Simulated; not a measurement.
## Sensitivity of the G0W0 gap of ZnGeN2 (Pna2_1)

A base run on ZnGeN2 (Pna2_1), then changed inputs.

Method: G0W0 on LDA, plane waves, PAW; PAW set soft_1.

Most raw output is cut from this account.

## (1) The structure

It takes space group Pna2_1 (No. 33, orthorhombic). Conventional cell: a = 5.454 Å, b = 6.441 Å, c = 5.194 Å, α = 90.00°, β = 90.00°, γ = 90.00°. Nearest to Zn lie 4 N at 2.03 to 2.05 Å. Nearest to Ge lie 4 N at 1.86 to 1.87 Å. Nearest to N lie 2 Ge at 1.86 to 1.87 Å and 2 Zn at 2.03 to 2.04 Å. Nearest to N lie 2 Ge at 1.87 Å and 2 Zn at 2.04 to 2.05 Å. Farther neighbours and most contacts between anions are not listed.

As a file:

```xyz
16
Lattice="5.4540 0.0000 0.0000 0.0000 6.4410 0.0000 0.0000 0.0000 5.1940" Properties=species:S:1:pos:R:3 pbc="T T T"
Zn    0.4600    4.0248   -0.0027
Zn    4.9940    2.4162    2.5943
Zn    2.2670    0.8043    2.5943
Zn    3.1870    5.6367   -0.0027
Ge    0.4205    0.8079   -0.0011
Ge    5.0335    5.6331    2.5959
Ge    2.3065    4.0284    2.5959
Ge    3.1475    2.4126   -0.0011
N     0.3640    0.7147    1.8685
N     5.0900    5.7263    4.4655
N     2.3630    3.9352    4.4655
N     3.0910    2.5058    1.8685
N     0.5278    4.1182    2.0309
N     4.9262    2.3228    4.6279
N     2.1992    0.8977    4.6279
N     3.2548    5.5433    2.0309
```

Geometry: measured cell, ions relaxed with LDA. The runs that relaxed it are not among those shown.

## (2) The base run: 2×2×2 mesh, 465 empty bands, screening to 108 eV, PAW set soft_1 files

G0W0 replaces the xc potential by the self-energy, built once from these orbitals. Only a window of levels is corrected, while the sums run over the empty bands that the input names. This step takes PAW set soft_1 files.

The input, input.yaml:

```yaml
crystal:
  lattice:
    - [5.454, 0.0, 0.0]
    - [0.0, 6.441, 0.0]
    - [0.0, 0.0, 5.194]
  atoms:
    - { symbol: Zn, position: [0.0843486068, 0.6248769667, -0.0005275035] }
    - { symbol: Zn, position: [0.9156513932, 0.3751230333, 0.4994724965] }
    - { symbol: Zn, position: [0.4156513932, 0.1248769667, 0.4994724965] }
    - { symbol: Zn, position: [0.5843486068, 0.8751230333, -0.0005275035] }
    - { symbol: Ge, position: [0.0770975227, 0.1254331051, -0.0002109322] }
    - { symbol: Ge, position: [0.9229024773, 0.8745668949, 0.4997890678] }
    - { symbol: Ge, position: [0.4229024773, 0.6254331051, 0.4997890678] }
    - { symbol: Ge, position: [0.5770975227, 0.3745668949, -0.0002109322] }
    - { symbol: "N", position: [0.0667369332, 0.1109544762, 0.3597355491] }
    - { symbol: "N", position: [0.9332630668, 0.8890455238, 0.8597355491] }
    - { symbol: "N", position: [0.4332630668, 0.6109544762, 0.8597355491] }
    - { symbol: "N", position: [0.5667369332, 0.3890455238, 0.3597355491] }
    - { symbol: "N", position: [0.0967660613, 0.6393794508, 0.3910028866] }
    - { symbol: "N", position: [0.9032339387, 0.3606205492, 0.8910028866] }
    - { symbol: "N", position: [0.4032339387, 0.1393794508, 0.8910028866] }
    - { symbol: "N", position: [0.5967660613, 0.8606205492, 0.3910028866] }
kpoints:
  mp_grid: { grid: [2, 2, 2] }
hamiltonian:
  xc: lda
  pseudopotentials: { kind: paw, paw: { folder: soft_1 }, xc_functional: pbe }
scf:
  occupations: { method: fixed }
gw:
  n_empty_bands: 465
  ecut_chi: 108
  qp_bands: [v4, c4]
  qp_kpoints: band_edges
  screening: { model: contour_deformation }
```

Launch:

```console
$ dft run input.yaml --threads 3 --pin off --max-ram 92160MiB --backend cuda --events-out ev --progress --plain --runs-dir out --devices 1 --max-vram 13GiB
```

Wall time 12 s (1 × NVIDIA H100 80GB HBM3 (shared by 6 runs) with 3 threads of AMD EPYC 7R13 (Zen 3), shared host); peak memory 1.7 GiB; 16 s of CPU time.

Numbers from this step:

- bands summed: 537
- RPA ε∞ on this mesh (eigenvalues): 7.754, 7.848, 8.044
- plane waves in the screening matrix: 463
- q-points in the mesh: 8
- G0W0 gap on the mesh: 2.990 eV
- k of the valence top: 0, 0, 0
- k of the conduction bottom: 0, 0, 0
- starting gap on the mesh: 1.833 eV
- Z at the valence top: 0.7515
- Z at the conduction bottom: 0.7812
- least direct G0W0 gap on the computed points: 2.990 eV

The gap on the mesh goes from 1.83 eV to 2.99 eV, a correction of +1.16 eV. Between the two edge states, bare exchange in place of the xc potential would open the gap by 8.88 eV, and correlation takes back 7.72 eV.

## (3) Variant: larger pair-density box

input.yaml: that of step 2 with these lines changed.

```diff
@@ -30,4 +30,4 @@
 gw:
-  n_empty_bands: 465
-  ecut_chi: 108
+  n_empty_bands: 414
+  ecut_chi: 100
   qp_bands: [v4, c4]
@@ -35 +35,2 @@
   screening: { model: contour_deformation }
+  ecutfock_ratio: 2
```

It took 41 s on 1 × NVIDIA H100 80GB HBM3 (shared by 6 runs) with 3 threads; peak memory 1.6 GiB.

The G0W0 gap on the mesh is 2.989 eV.

Against the base:

```
              setting  base  variant
          empty bands   465      414
screening cutoff (eV)   108      100
       ecutfock ratio     -        2
```

```
                                    quantity  variant   base
                    starting gap on the mesh    1.833  1.833
                        G0W0 gap on the mesh    2.989  2.990
least direct G0W0 gap on the computed points    2.989  2.990
                        Z at the valence top    0.752  0.751
                  Z at the conduction bottom    0.782  0.781
```

## (4) Variant: all filled levels at the zone centre

input.yaml: that of step 3 with these lines changed.

```diff
@@ -32,5 +32,4 @@
   ecut_chi: 100
-  qp_bands: [v4, c4]
-  qp_kpoints: band_edges
+  qp_bands: [lowest, c2]
+  qp_kpoints: [[0, 0, 0]]
   screening: { model: contour_deformation }
-  ecutfock_ratio: 2
```

It took 43 s on 1 × NVIDIA H100 80GB HBM3 (shared by 6 runs) with 3 threads; peak memory 1.5 GiB.

Absolute levels on the run's own zero. QP, by row, the first 40 of 74 rows:

```
k index  band  KS (eV)  Sigma_x (eV)  Sigma_c (eV)  Vxc (eV)       Z  QP linearised (eV)  QP (eV)  source                        doubts
      0     1    -14.8         -61.7         10.76    -46.91  0.7312                 -19   -18.84    root                energies_apart
      0     2    -14.8         -61.7         10.76     -46.9  0.7308              -18.99   -18.83    root                energies_apart
      0     3   -14.79         -61.7         10.76     -46.9  0.7313              -18.99   -18.83    root                energies_apart
      0     4   -14.78        -61.75         10.76    -46.94  0.7313              -18.98   -18.82    root                energies_apart
      0     5   -14.78        -61.77         10.76    -46.96  0.7309              -18.98   -18.82    root                energies_apart
      0     6   -14.75        -61.92         10.74    -47.11  0.7323              -18.98   -18.81    root                energies_apart
      0     7   -14.74        -61.92         10.74    -47.12  0.7319              -18.97   -18.81    root                energies_apart
      0     8   -14.71        -62.17         10.71    -47.36  0.7335              -18.98   -18.82    root                energies_apart
      0     9   -14.71        -62.18         10.72    -47.36  0.7338              -18.98   -18.81    root                energies_apart
      0    10    -14.7        -62.17         10.72    -47.36  0.7334              -18.97    -18.8    root                energies_apart
      0    11    -14.7         -62.2         10.72    -47.38  0.7333              -18.97    -18.8    root                energies_apart
      0    12    -14.7        -62.18         10.71    -47.37   0.733              -18.96    -18.8    root                energies_apart
      0    13   -14.66         -62.2         10.67    -47.44  0.7309              -18.91   -18.75    root                energies_apart
      0    14   -14.65        -62.26         10.68    -47.49   0.731               -18.9   -18.74    root                energies_apart
      0    15   -14.65        -62.21         10.68    -47.45  0.7307              -18.89   -18.73    root                energies_apart
      0    16   -14.63        -62.33         10.67    -47.56  0.7311              -18.89   -18.73    root                energies_apart
      0    17   -14.63        -62.28         10.68    -47.51  0.7309              -18.89   -18.72    root                energies_apart
      0    18   -14.63         -62.3         10.68    -47.53   0.731              -18.89   -18.72    root                energies_apart
      0    19   -14.63        -62.34         10.67    -47.58  0.7312              -18.88   -18.72    root                energies_apart
      0    20   -14.62        -62.35         10.68    -47.57  0.7311              -18.88   -18.72    root                energies_apart
      0    21   -7.267        -26.33         8.842    -16.78  0.6619              -7.997   -7.974    root                              
      0    22   -5.622        -27.32         8.483    -18.07  0.6892              -6.409   -6.386    root                              
      0    23   -5.555        -27.32         8.482    -18.08  0.6898              -6.329   -6.308    root                              
      0    24   -4.269        -28.31         8.505       -19  0.6864              -5.088    -5.07    root                              
      0    25   -4.256        -28.28         8.511    -18.99  0.6864              -5.058   -5.041    root                              
      0    26   -3.981        -28.55         8.463     -19.3  0.6909              -4.789    -4.77    root                              
      0    27   -3.851        -28.94         8.479    -19.65  0.6928              -4.685   -4.664    root                              
      0    28   -3.842        -28.93         8.493    -19.64  0.6926              -4.661   -4.645    root                              
      0    29   0.2162         -22.4          5.13    -16.88  0.7167             -0.1697  -0.1669    root                              
      0    30    1.421        -22.07         5.189    -16.42  0.7046              0.9574   0.9625    root                              
      0    31     2.08         -27.2         5.782    -20.77  0.7069               1.421    1.433    root                              
      0    32    3.059        -31.14         6.561    -23.63  0.6961               2.081     2.11    root                              
      0    33    3.213        -29.82         6.166    -22.75  0.6998               2.287    2.316    root                              
      0    34    3.251        -27.52         5.733       -21  0.7024               2.438    2.456    root                              
      0    35    3.348        -30.31          6.21    -23.25  0.6976               2.479    2.501    root                              
      0    36    3.446        -38.77          7.73    -29.79   0.699                2.12    2.192    root                 sigma_c_rises
      0    37    3.595        -33.91         6.763    -26.15  0.6985               2.558    2.597    root                              
      0    38    3.718        -45.06         8.797    -34.81   0.698               2.135     2.26    root  energies_apart,sigma_c_rises
      0    39    3.771        -46.52          9.05    -35.95  0.6985               2.098    2.252    root  energies_apart,sigma_c_rises
      0    40    3.812        -45.12         8.758    -34.91  0.6992               2.227    2.354    root  energies_apart,sigma_c_rises
```

Against the base:

```
              setting        base       variant
          empty bands         465           414
screening cutoff (eV)         108           100
         levels asked    v4 to c4  lowest to c2
         points asked  band edges   [[0, 0, 0]]
```

## (5) What came out

| Item | Value |
| --- | --- |
| base | 2.99 eV, 12 s |
| larger pair-density box | 2.99 eV, 41 s |
| all filled levels at the zone centre | direct gap at the listed points 2.99 eV, 43 s |

**Reading.** Larger pair-density box: the gap moves by −0.002 eV and the time by a factor of 3.3. The variant differs from the base in empty bands, screening cutoff and ecutfock ratio together, so the change can't be laid to one of them. All filled levels at the zone centre: only the listed points were computed; the least direct gap there is 2.99 eV, with empty bands, screening cutoff, levels asked and points asked changed against the base. All runs here use a coarse mesh and modest cutoffs; they test settings and are not final values. The 2×2×2 mesh is coarse for this cell (its supercell is 10 Å along the shortest edge). The RPA ε∞ on it, from the LDA start, is 7.75, 7.85 and 8.04; such meshes misread the long-range screening, most where the gap is narrow. A d shell, filled or nearly so, lies near the gap. One-shot GW converges very slowly in bands there, not always from below, and on a semilocal start the gap tends to come out low; starts rich in exact exchange can overshoot instead. The many-body steps are scalar-relativistic: spin-orbit coupling is not in them.

[Paths, hosts, dates, memory and timing lines, banners, echoed tables and standing remarks are left out of the program output.]

[Logs are printed without paths, hosts, clocks, repeated set-up lines and the standing remarks that a program may print on its own settings, such as how far it seeks lower states.]

[Runs of the session that timed out or met a known fault of the program may be left out.]

[Cells called generated may have been cut or substituted from an entry of the Crystallography Open Database or the Materials Project.]

[Hosts, paths, dates, database ids (printed as entryN), source tags and the programs' standing remarks are cut or masked in the printed files.]
